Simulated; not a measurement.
# Li2O (Fm-3m): V_Li, q = 0

Wanted: the geometry of V_Li at charge 0 in Li2O (Fm-3m), and the states that it brings. We take a cell of 81 host atoms with 1 Li taken out.

Main program and level: unnamed code; plane-wave PAW DFT, PBEsol and r2SCAN; relaxation and single points of a defect supercell.

## Step 1: The structure

The cell holds 80 atoms: 53 Li and 27 O. Its edges and angles: a = 9.712 Å, b = 9.712 Å, c = 9.712 Å, α = 60.0°, β = 60.0°, γ = 60.0°. It derives from Li2O (space group Fm-3m). Nearest the centre at fractional (0.250, 0.583, 0.583): O26 at 1.98 Å, O44 at 1.98 Å, O50 at 1.98 Å, O53 at 1.98 Å, Li40 at 2.29 Å, Li16 at 2.29 Å, Li22 at 2.29 Å, Li25 at 2.29 Å.

The host's dielectric constants go in as inputs: 2.94 for the electrons alone, 7.44 with the ions, from a response run on this crystal (DFPT, PBEsol) at that run's own cell.

The cell's shortest repeat is 9.7 Å.

The total moment is held at 1 μB.

## Step 2: Geometry, PBEsol

Each atom starts 0.05 Å or so off its site in a random direction: a symmetric start keeps its symmetry, and would miss off-centre moves and Jahn–Teller distortions. Forces are taken at one point at (¼, ¼, ¼). The electron count is odd, so at least one spin is unpaired; this run locks the moment at 1 μB.

File q0_M1.relax/input.yaml:

```yaml
crystal:
  lattice:
    - [0.0, 6.86718926, 6.86718926]
    - [6.86718926, 0.0, 6.86718926]
    - [6.86718926, 6.86718926, 0.0]
  atoms:
    - { symbol: Li, position: [0.25, 0.25, 0.25] }
    - { symbol: Li, position: [0.08333333, 0.08333333, 0.08333333] }
    - { symbol: O, position: [0.0, 0.0, 0.0] }
    - { symbol: Li, position: [0.25, 0.25, 0.58333333] }
    - { symbol: Li, position: [0.08333333, 0.08333333, 0.41666667] }
    - { symbol: O, position: [0.0, 0.0, 0.33333333] }
    - { symbol: Li, position: [0.25, 0.25, 0.91666667] }
    - { symbol: Li, position: [0.08333333, 0.08333333, 0.75] }
    - { symbol: O, position: [0.0, 0.0, 0.66666667] }
    - { symbol: Li, position: [0.25, 0.58333333, 0.25] }
    - { symbol: Li, position: [0.08333333, 0.41666667, 0.08333333] }
    - { symbol: O, position: [0.0, 0.33333333, 0.0] }
    - { symbol: Li, position: [0.08333333, 0.41666667, 0.41666667] }
    - { symbol: O, position: [0.0, 0.33333333, 0.33333333] }
    - { symbol: Li, position: [0.25, 0.58333333, 0.91666667] }
    - { symbol: Li, position: [0.08333333, 0.41666667, 0.75] }
    - { symbol: O, position: [0.0, 0.33333333, 0.66666667] }
    - { symbol: Li, position: [0.25, 0.91666667, 0.25] }
    - { symbol: Li, position: [0.08333333, 0.75, 0.08333333] }
    - { symbol: O, position: [0.0, 0.66666667, 0.0] }
    - { symbol: Li, position: [0.25, 0.91666667, 0.58333333] }
    - { symbol: Li, position: [0.08333333, 0.75, 0.41666667] }
    - { symbol: O, position: [0.0, 0.66666667, 0.33333333] }
    - { symbol: Li, position: [0.25, 0.91666667, 0.91666667] }
    - { symbol: Li, position: [0.08333333, 0.75, 0.75] }
    - { symbol: O, position: [0.0, 0.66666667, 0.66666667] }
    - { symbol: Li, position: [0.58333333, 0.25, 0.25] }
    - { symbol: Li, position: [0.41666667, 0.08333333, 0.08333333] }
    - { symbol: O, position: [0.33333333, 0.0, 0.0] }
    - { symbol: Li, position: [0.58333333, 0.25, 0.58333333] }
    - { symbol: Li, position: [0.41666667, 0.08333333, 0.41666667] }
    - { symbol: O, position: [0.33333333, 0.0, 0.33333333] }
    - { symbol: Li, position: [0.58333333, 0.25, 0.91666667] }
    - { symbol: Li, position: [0.41666667, 0.08333333, 0.75] }
    - { symbol: O, position: [0.33333333, 0.0, 0.66666667] }
    - { symbol: Li, position: [0.58333333, 0.58333333, 0.25] }
    - { symbol: Li, position: [0.41666667, 0.41666667, 0.08333333] }
    - { symbol: O, position: [0.33333333, 0.33333333, 0.0] }
    - { symbol: Li, position: [0.58333333, 0.58333333, 0.58333333] }
    - { symbol: Li, position: [0.41666667, 0.41666667, 0.41666667] }
    - { symbol: O, position: [0.33333333, 0.33333333, 0.33333333] }
    - { symbol: Li, position: [0.58333333, 0.58333333, 0.91666667] }
    - { symbol: Li, position: [0.41666667, 0.41666667, 0.75] }
    - { symbol: O, position: [0.33333333, 0.33333333, 0.66666667] }
    - { symbol: Li, position: [0.58333333, 0.91666667, 0.25] }
    - { symbol: Li, position: [0.41666667, 0.75, 0.08333333] }
    - { symbol: O, position: [0.33333333, 0.66666667, 0.0] }
    - { symbol: Li, position: [0.58333333, 0.91666667, 0.58333333] }
    - { symbol: Li, position: [0.41666667, 0.75, 0.41666667] }
    - { symbol: O, position: [0.33333333, 0.66666667, 0.33333333] }
    - { symbol: Li, position: [0.58333333, 0.91666667, 0.91666667] }
    - { symbol: Li, position: [0.41666667, 0.75, 0.75] }
    - { symbol: O, position: [0.33333333, 0.66666667, 0.66666667] }
    - { symbol: Li, position: [0.91666667, 0.25, 0.25] }
    - { symbol: Li, position: [0.75, 0.08333333, 0.08333333] }
    - { symbol: O, position: [0.66666667, 0.0, 0.0] }
    - { symbol: Li, position: [0.91666667, 0.25, 0.58333333] }
    - { symbol: Li, position: [0.75, 0.08333333, 0.41666667] }
    - { symbol: O, position: [0.66666667, 0.0, 0.33333333] }
    - { symbol: Li, position: [0.91666667, 0.25, 0.91666667] }
    - { symbol: Li, position: [0.75, 0.08333333, 0.75] }
    - { symbol: O, position: [0.66666667, 0.0, 0.66666667] }
    - { symbol: Li, position: [0.91666667, 0.58333333, 0.25] }
    - { symbol: Li, position: [0.75, 0.41666667, 0.08333333] }
    - { symbol: O, position: [0.66666667, 0.33333333, 0.0] }
    - { symbol: Li, position: [0.91666667, 0.58333333, 0.58333333] }
    - { symbol: Li, position: [0.75, 0.41666667, 0.41666667] }
    - { symbol: O, position: [0.66666667, 0.33333333, 0.33333333] }
    - { symbol: Li, position: [0.91666667, 0.58333333, 0.91666667] }
    - { symbol: Li, position: [0.75, 0.41666667, 0.75] }
    - { symbol: O, position: [0.66666667, 0.33333333, 0.66666667] }
    - { symbol: Li, position: [0.91666667, 0.91666667, 0.25] }
    - { symbol: Li, position: [0.75, 0.75, 0.08333333] }
    - { symbol: O, position: [0.66666667, 0.66666667, 0.0] }
    - { symbol: Li, position: [0.91666667, 0.91666667, 0.58333333] }
    - { symbol: Li, position: [0.75, 0.75, 0.41666667] }
    - { symbol: O, position: [0.66666667, 0.66666667, 0.33333333] }
    - { symbol: Li, position: [0.91666667, 0.91666667, 0.91666667] }
    - { symbol: Li, position: [0.75, 0.75, 0.75] }
    - { symbol: O, position: [0.66666667, 0.66666667, 0.66666667] }
  host:
    repeats: [3, 3, 3]
    atoms:
      - { symbol: Li, position: [0.75, 0.75, 0.75] }
      - { symbol: Li, position: [0.25, 0.25, 0.25] }
      - { symbol: O, position: [0.0, 0.0, 0.0] }
basis:
  ecutwfc: 420
  xc_grid: 2
hamiltonian:
  xc: pbesol
  pseudopotentials: { kind: paw, paw: { folder: soft_1 }, xc_functional: pbe }
kpoints:
  mp_grid: { grid: [1, 1, 1], shift: [0.25, 0.25, 0.25] }
magnetization:
  spin_polarized: true
  initial_magnetization: 1
  spin_locking: { lock_magnetization: hard }
scf:
  occupations: { method: fixed }
  max_iter: 100
output:
  forces: true
  charged_corrections:
    epsilon: 2.94
    static_epsilon: 7.44
    defect_position: [0.25, 0.583333, 0.583333]
relax:
  f_tol: 0.02
  max_steps: 80
  random_displacement: { amplitude: 0.05, seed: 1683 }
checkpoint:
  write: "../q0_M1.relax.run"
  compress: false
  write_wavefunctions: true
  write_every: 100000
```

The run is started by

```sh
dft run input.yaml --threads 4 --pin off --max-ram 7536MiB --backend cpu --events-out ev --progress --plain --runs-dir out
```

Numbers of over 12 decimals in the logs are rounded to 6 here.

The program printed:

```text
[... repeated set-up lines and file paths are left out, and long positions are rounded to six places ...]
Engine: dft, x86_64-unknown-linux-gnu
Pseudopotentials: kind: paw
Pseudopotential: Li, paw, valence charge 3, recommended cutoff 420 eV (normal), soft_1/Li.paw
Pseudopotential: O, paw, valence charge 6, recommended cutoff 420 eV (normal), soft_1/O.paw
Functional definition: PBEsol
  exchange = pbesol_x
  correlation = pbesol_c
Crystal: 80 atoms, lattice volume = 647.690 Å³
Basis set: ecut = 420 eV, 12627 PW (Γ), exchange–correlation on 144×144×144 points (8 copies of the dense FFT grid, shifted against one another)
Bands: 241, of which v1, the nominal top of the filled ones, is band 161 counted from 1 (160 counted from 0)
Symmetry: 1 space group operations
k-points: 1
Non-local potential: Li, projectors of the file, l = 0: 3, l = 1: 2, l = 2: 1
Non-local potential: O, projectors of the file, l = 0: 2, l = 1: 2, l = 2: 1
PAW form: soft (Blöchl's): semilocal exchange-correlation on the pseudo side does not see the compensation charge
PAW frozen core: O, regenerated for the run's functional, and the local potential with it (the file was generated under x = pbe(κ = 0.804, μ = 0.219515), c = pbe(β = 0.066725))
PAW one-centre angular grid: Li, 110 points (default); XC on 64 Gauss nodes
PAW one-centre angular grid: O, 110 points (default); XC on 64 Gauss nodes
Initial density: superposition of atomic densities (chi_scale 0.1, normalization cell, long waves kept (reshape's long-wave potential 0.19 eV rms))
Starting moments: Σ|m| = 1 μB on 80 of 80 sites
Initial wavefunctions: pseudopotential atomic-orbital guess
Functional: x = pbesol(κ = 0.804, μ = 0.123457), c = pbesol(β = 0.046)
SCF iter   1: F=—  HF=-25978.091038 eV  |F-HF|=—  |Δ(HF+E_count)|=         —  Δρ=3.16e-2 (↑2.38e-2 ↓3.16e-2)  dr2=1.51e1  dr2_m=4.19e-1  M=1.000 μB ∫|m|=1.027 μB  β_m=0.30  ethr=3.10e-3  ⟨swp⟩=4.0  Hψ=1478  notcnv=0  defer=146
preconditioner: auto → Resta (q_TF=auto, 2.427 Å⁻¹)  ε∞=2.9  [insulator: Δε(μ)=0.075 eV  Ē_g=15.425 eV  n_scr=168 (ndim 8)  ℏωp=21.4 eV  f_vac=0.000  ε∞_Penn≈2.9]
spin=Collinear: Resta preconditioning applied to the charge; magnetization (m = ρ↑ − ρ↓) channel mixes plain (no charge-response kernel on spin).
SCF iter   2: F=—  HF=-25977.654477 eV  |F-HF|=—  |Δ(HF+E_count)|=   4.37e-1  Δρ=2.65e-2 (↑1.80e-2 ↓2.65e-2)  dr2=1.01e1  dr2_m=4.42e-1  M=1.000 μB ∫|m|=1.047 μB  β_m=0.45  ethr=3.10e-3  ⟨swp⟩=2.0  Hψ=513  notcnv=0  defer=155
SCF iter   3: F=—  HF=-25978.696550 eV  |F-HF|=—  |Δ(HF+E_count)|=    1.04e0  Δρ=2.28e-2 (↑1.31e-2 ↓2.28e-2)  dr2=7.46e0  dr2_m=3.55e-1  M=1.000 μB ∫|m|=1.093 μB  β_m=0.48  ethr=3.10e-3  ⟨swp⟩=2.0  Hψ=618  notcnv=0  defer=154
SCF iter   4: F=—  HF=-25978.641792 eV  |F-HF|=—  |Δ(HF+E_count)|=   5.48e-2  Δρ=1.80e-2 (↑3.65e-3 ↓1.80e-2)  dr2=3.33e0  dr2_m=4.10e-1  M=1.000 μB ∫|m|=1.123 μB  β_m=0.45  ethr=2.32e-3  ⟨swp⟩=2.0  Hψ=520  notcnv=0  defer=152
SCF iter   5: F=—  HF=-25978.738653 eV  |F-HF|=—  |Δ(HF+E_count)|=   9.69e-2  Δρ=1.95e-2 (↑2.93e-3 ↓1.95e-2)  dr2=3.89e0  dr2_m=4.74e-1  M=1.000 μB ∫|m|=1.138 μB  β_m=0.33  ethr=1.04e-3  ⟨swp⟩=2.0  Hψ=503  notcnv=0  defer=154
SCF iter   6: F=—  HF=-25978.442312 eV  |F-HF|=—  |Δ(HF+E_count)|=   2.96e-1  Δρ=1.07e-2 (↑1.60e-3 ↓1.07e-2)  dr2=9.07e-1  dr2_m=1.72e-1  M=1.000 μB ∫|m|=1.124 μB  β_m=0.66  ethr=1.04e-3  ⟨swp⟩=2.0  Hψ=418  notcnv=0  defer=152
SCF iter   7: F=—  HF=-25978.454565 eV  |F-HF|=—  |Δ(HF+E_count)|=   1.23e-2  Δρ=1.00e-2 (↑1.28e-3 ↓1.00e-2)  dr2=8.57e-1  dr2_m=1.44e-1  M=1.000 μB ∫|m|=1.120 μB  β_m=0.72  ethr=2.82e-4  ⟨swp⟩=1.5  Hψ=415  notcnv=0  defer=152
SCF iter   8: F=—  HF=-25978.516555 eV  |F-HF|=—  |Δ(HF+E_count)|=   6.20e-2  Δρ=1.27e-2 (↑1.37e-3 ↓1.27e-2)  dr2=1.41e0  dr2_m=2.19e-1  M=1.000 μB ∫|m|=1.149 μB  β_m=0.53  ethr=2.67e-4  ⟨swp⟩=2.0  Hψ=499  notcnv=0  defer=157
SCF iter   9: F=—  HF=-25978.475520 eV  |F-HF|=—  |Δ(HF+E_count)|=   4.10e-2  Δρ=1.07e-2 (↑6.33e-4 ↓1.07e-2)  dr2=8.45e-1  dr2_m=1.69e-1  M=1.000 μB ∫|m|=1.136 μB  β_m=0.42  ethr=2.67e-4  ⟨swp⟩=1.5  Hψ=415  notcnv=0  defer=152
SCF iter  10: F=—  HF=-25978.461837 eV  |F-HF|=—  |Δ(HF+E_count)|=   1.37e-2  Δρ=8.79e-3 (↑3.87e-4 ↓8.79e-3)  dr2=5.79e-1  dr2_m=1.15e-1  M=1.000 μB ∫|m|=1.128 μB  β_m=0.13  ethr=2.63e-4  ⟨swp⟩=1.0  Hψ=330  notcnv=0  defer=152
SCF iter  11: F=—  HF=-25978.450086 eV  |F-HF|=—  |Δ(HF+E_count)|=   1.18e-2  Δρ=6.22e-3 (↑6.80e-4 ↓6.22e-3)  dr2=3.03e-1  dr2_m=5.65e-2  M=1.000 μB ∫|m|=1.122 μB  β_m=0.43  ethr=1.80e-4  ⟨swp⟩=1.5  Hψ=415  notcnv=0  defer=152
SCF iter  12: F=—  HF=-25978.449738 eV  |F-HF|=—  |Δ(HF+E_count)|=   3.48e-4  Δρ=9.65e-3 (↑4.36e-4 ↓9.65e-3)  dr2=7.35e-1  dr2_m=1.34e-1  M=1.000 μB ∫|m|=1.132 μB  β_m=0.33  ethr=9.45e-5  ⟨swp⟩=1.5  Hψ=334  notcnv=0  defer=152  recentre
SCF iter  13: F=—  HF=-25978.448434 eV  |F-HF|=—  |Δ(HF+E_count)|=   1.30e-3  Δρ=3.97e-3 (↑2.28e-4 ↓3.97e-3)  dr2=9.75e-2  dr2_m=2.43e-2  M=1.000 μB ∫|m|=1.116 μB  β_m=0.30  ethr=9.45e-5  ⟨swp⟩=1.0  Hψ=333  notcnv=0  defer=149
SCF iter  14: F=—  HF=-25978.447592 eV  |F-HF|=—  |Δ(HF+E_count)|=   8.41e-4  Δρ=2.92e-3 (↑1.30e-4 ↓2.92e-3)  dr2=6.08e-2  dr2_m=1.29e-2  M=1.000 μB ∫|m|=1.119 μB  β_m=0.21  ethr=3.04e-5  ⟨swp⟩=2.0  Hψ=338  notcnv=0  defer=150
[...]
SCF iter  69: F=-25978.445917 eV  HF=-25978.445917 eV  |F-HF|=2.84e-8  |Δ(HF+E_count)|=  2.47e-10  Δρ=2.22e-6 (↑1.83e-8 ↓2.22e-6)  dr2=3.67e-8  dr2_m=7.29e-9  M=1.000 μB ∫|m|=1.110 μB  ethr=2.52e-10  ⟨swp⟩=1.0  Hψ=823  notcnv=0
at 5 of the mixer's solves, the last at iteration 52, it left a direction of its history that read negative out of its fit and stepped the other way along it
SCF 1 converged in 69 iterations: F = -25978.445917 eV  dr2 = 3.67e-8
  greatest PAW one-centre occupation: 1.000 electrons in one spin orbital (limit 2), on the Li atom at site 50 (counted from 0), in its partial waves of l = 0
relax step   1: F+E_penalty+E_count = -25978.44591668 eV  Δ(F+E_penalty+E_count) = +0.000e0 eV  max|allowed force component| = 1.027e0 eV/Å  Δτ_max = 0.0000 Å  (69 SCF iters, dr2 threshold 1.00e-5 eV, accepted)
[...]
relax step   2: F+E_penalty+E_count = -25979.32427919 eV  Δ(F+E_penalty+E_count) = -8.784e-1 eV  max|allowed force component| = 6.252e-1 eV/Å  Δτ_max = 0.1065 Å  (72 SCF iters, dr2 threshold 6.59e-5 eV, accepted)
relax step   3: F+E_penalty+E_count = -25979.97145946 eV  Δ(F+E_penalty+E_count) = -6.472e-1 eV  max|allowed force component| = 1.005e-1 eV/Å  Δτ_max = 0.1827 Å  (25 SCF iters, dr2 threshold 2.44e-5 eV, accepted)
relax step   4: F+E_penalty+E_count = -25979.98503289 eV  Δ(F+E_penalty+E_count) = -1.357e-2 eV  max|allowed force component| = 3.489e-2 eV/Å  Δτ_max = 0.0473 Å  (11 SCF iters, dr2 threshold 6.31e-7 eV, accepted)
relax step   5: F+E_penalty+E_count = -25979.98579772 eV  Δ(F+E_penalty+E_count) = -7.648e-4 eV  max|allowed force component| = 2.961e-2 eV/Å  Δτ_max = 0.0288 Å  (14 SCF iters, accepted)
[...]
relax step   6: F+E_penalty+E_count = -25979.98704307 eV  Δ(F+E_penalty+E_count) = -1.245e-3 eV  max|allowed force component| = 2.267e-3 eV/Å  Δτ_max = 0.0133 Å  (10 SCF iters, accepted)
NSCF: frozen V_eff on 1 k-points
the band table was solved once a step of the walk had ended and its energy, with any forces and stress, was formed, with the checks that follow a solve (2386 applications of the Hamiltonian). They found nothing against the state; [...]
SCF converged after 10 iterations
Stability checked in part: among states of this total moment the steps that led to this state did not find it unstable. No probe was made; neither looks for a lower state of another moment (fixed_total_moment; see scf.lower_state_search)
Magnetization: 1.0000 μB (161.0000 up, 160.0000 down)
Absolute magnetization: 1.1561 μB (∫|ρ↑−ρ↓|, with the PAW one-centre terms)
Spin contamination: 0.0007 ħ² per cell (⟨S²⟩ above its minimum at these occupations)
Per-site moments (μB) at R_I (Å): [(-8.969972458394702e-5, 0.808359), (-0.000221317, 0.816780), (0.022195, 0.807150), [... 77 left out ...]
Free energy (F): -25979.987043 eV
Harris-Foulkes:  -25979.987043 eV  (|F-HF|=1.03e-9)
Internal energy: -25979.987043 eV  (E = F + TS)
E sigma→0 (E₀):  -25979.987043 eV
Fermi energy:    2.828603 (↑ 2.796920, ↓ 2.828603) eV
--- Per-component energies (eV) ---
  E_band       = -4564.753072
  E_kinetic    = 5505.329156
  E_local      = -15526.245142  (includes V_loc(G=0)·N_el)
  E_nonlocal   = 408.396061
  E_hartree    = 5112.316137
  E_xc         = -2430.925141
  E_vxc        = -3129.334757  (∫ρ·V_xc dr)
  E_paw        = -5440.926536  (= ΣΔE_a)
  E_vpaw       = -2047.566948  (= ΣTr[D̂ρ^β])
  E_aug_tail   = 0.036501  (compensation charges beyond the density's cutoff)
  E_ewald      = -13608.920854
  E_core_change = 0.952774  (= ΣΔE_core)
  E_smearing   = -0.000000  (= −TS)
  E_closure    = -0.000000  (closes the sum)
  Σ components = -25979.987043   (vs F -25979.987043, Δ=0.00e0)
--- Forces (eV/Å), atoms counted from 1 ---
  atom   1  Li     0.00014819     0.00016362     0.00085635
  atom   2  Li     0.00063201     0.00012125    -0.00000239
  [... 13 atoms left out ...]
  atom  16  Li     0.00141711    -0.00143740    -0.00042107
  [... 5 atoms left out ...]
  atom  22  Li     0.00037403     0.00073548    -0.00079615
  [... 2 atoms left out ...]
  atom  25  Li    -0.00032056     0.00039499    -0.00034803
  atom  26  O     -0.00057389     0.00107891     0.00088937
  [... 13 atoms left out ...]
  atom  40  Li     0.00058157    -0.00096627     0.00056615
  [... 2 atoms left out ...]
  atom  43  Li     0.00143106    -0.00003354     0.00105794
  atom  44  O      0.00027843     0.00030155     0.00022741
  [... 4 atoms left out ...]
  atom  49  Li    -0.00041575     0.00088573     0.00015106
  atom  50  O      0.00053450    -0.00010952    -0.00074767
  [... 2 atoms left out ...]
  atom  53  O     -0.00134190    -0.00146419    -0.00200805
  [... 27 atoms left out ...]
  max |Σ_I F_I| component: 9.53e-6 eV/Å
--- Band table (eV) ---
  k-point 0 ↑: bands = ["-39.4040", "-39.3644", "-39.3532", "-39.3471", [... 233 left out ...] "16.0703", "16.0900", "16.1084", "16.2021"]
  k-point 0 ↓: bands = ["-39.4048", "-39.3653", "-39.3541", "-39.3479", [... 233 left out ...] "16.0853", "16.1003", "16.1183", "16.2151"]
--- Relaxed structure (6 steps of the walk, 6 accepted, 0 SCFs on fresh bases) ---
  F+E_penalty+E_count = -25979.98704307 eV   max|allowed force component| = 2.267e-3 eV/Å
  atoms:
    - { symbol: Li, position: [0.246640, 0.251851, 0.250276] }
    - { symbol: Li, position: [0.081946, 0.083731, 0.083795] }
    [... 13 atoms left out ...]
    - { symbol: Li, position: [0.098145, 0.431812, 0.734577] }
    [... 5 atoms left out ...]
    - { symbol: Li, position: [0.100695, 0.731855, 0.434203] }
    [... 2 atoms left out ...]
    - { symbol: Li, position: [0.099896, 0.732662, 0.733263] }
    - { symbol: O, position: [-0.015935, 0.671893, 0.671633] }
    [... 13 atoms left out ...]
    - { symbol: Li, position: [0.401541, 0.431384, 0.431232] }
    [... 2 atoms left out ...]
    - { symbol: Li, position: [0.400341, 0.432693, 0.733742] }
    - { symbol: O, position: [0.337840, 0.318314, 0.671371] }
    [... 4 atoms left out ...]
    - { symbol: Li, position: [0.399910, 0.732743, 0.433303] }
    - { symbol: O, position: [0.338067, 0.671850, 0.317674] }
    [... 2 atoms left out ...]
    - { symbol: O, position: [0.337978, 0.672036, 0.671552] }
    [... 27 atoms left out ...]
```

Wall time 2.6 min (4 threads of Intel Xeon 6975P-C (Granite Rapids), shared host); peak memory 2.1 GiB.

The steps of the relaxation:

```
step  energy less that of the first step (eV)  largest force component (eV/Å)
   1                                   0.0000                          1.0272
   2                                  -0.8784                          0.6252
   3                                  -1.5255                          0.1005
   4                                  -1.5391                          0.0349
   5                                  -1.5399                          0.0296
   6                                  -1.5411                          0.0023
```

The atoms that moved most (Å, from the sites as typed, ahead of the random displacement, the mean shift of all atoms taken out):

```
atom      dx      dy      dz  length
Li22  -0.004   0.245  -0.003   0.245
Li25  -0.234   0.004  -0.003   0.234
Li49  -0.004   0.004  -0.231   0.232
Li43  -0.001  -0.219   0.000   0.219
Li16  -0.001   0.001   0.208   0.208
Li40   0.202   0.001  -0.001   0.202
 O26   0.070  -0.070  -0.071   0.123
 O53   0.071   0.070   0.071   0.123
```

The largest force component ends at 0.0023 eV/Å, within the tolerance of 0.02 eV/Å. The energy fell by 1.54 eV, counted from the randomly displaced start.

The atoms nearest to the centre after the run:

```
atom  distance (Å)
Li22         2.049
Li25         2.055
Li49         2.055
Li43         2.065
Li16         2.083
Li40         2.088
 O53         2.101
 O44         2.101
 O50         2.107
 O26         2.109
```

(Continued in part 2 of 2.)

[Logs are printed without paths, hosts, clocks, repeated set-up lines and the standing remarks that a program may print on its own settings, such as how far it seeks lower states.]

[Hosts, paths, dates, database ids (printed as entryN), source tags and the programs' standing remarks are cut or masked in the printed files.]

[A defect's name tells the site on which it was built; relaxed atoms can leave that site.]

[For some hosts the program warned that the k-mesh of the response run may be too coarse for force constants and the static dielectric constant; such warnings are not shown here.]
